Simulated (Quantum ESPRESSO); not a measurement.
# KCl (Sylvite): pressure against volume, fitted and tested on a withheld row

System: KCl (Sylvite), 1 K and 1 Cl in the cell, space group Fm-3m. From the study “KCl (Sylvite): from Born charge to LO-TO splitting”.

Method: DFT LDA, scalar-relativistic, plane waves, PseudoDojo norm-conserving pseudopotentials (Quantum ESPRESSO 7.5). Settings shared by all rows: cutoff 79 Ry, 8×8×8 k-mesh, fixed occupations, SCF threshold 1.00e-12 Ry.

Each row is one run; the cell is scaled evenly and the fractional positions agree within 0.0002.

The table, with one value held back (times on 4 MPI ranks of Arm Neoverse N1, shared host):

```csv
volume (Å³/atom),pressure (GPa),time
26.345,1.753,16 s
27.185,0.797,17 s
28.026,-0.001,17 s
28.867,?,15 s
29.708,-1.224,16 s
```

Q: Choose a law, fit it, and give the withheld pressure (volume = 28.867 Å³/atom).

**Law.** The bulk modulus is B = −dP/d ln V, and it changes with volume, so the pressure is fitted as a parabola in u = ln(V/28.026). In symbols, P = c0 + c1 u + c2 u², with pressure in GPa.

**Fit.** Least squares on 4 rows gives c0 = -0.0042138, c1 = -24.5407 and c2 = 62.144.

```csv
volume (Å³/atom),u,computed,fit,computed − fit
26.345,-0.061854,1.753,1.7515,0.0015
27.185,-0.030467,0.797,0.8012,-0.0042
28.026,0,-0.001,-0.0042,0.0032
29.708,0.058284,-1.224,-1.2234,-0.0006
```

At V = 28.026, where u = 0, the slope gives B = −dP/d ln V = 24.5 GPa. The fit crosses zero pressure at u = -1.7e-4, V = 28.02 Å³/atom.

**Prediction.** At volume = 28.867 Å³/atom, u = 0.029566, so the law predicts -0.6755 GPa. The computed value is -0.668 GPa, 0.0075 above the prediction (1.1 % of it). The row lies between fitted rows, so this is an interpolation.

[Host names and launcher messages were left out of these logs when they were recorded.]

[Logs are printed without paths, hosts, clocks, repeated set-up lines and the standing remarks that a program may print on its own settings, such as how far it seeks lower states.]

[Hosts, paths, dates, database ids (printed as entryN), source tags and the programs' standing remarks are cut or masked in the printed files.]
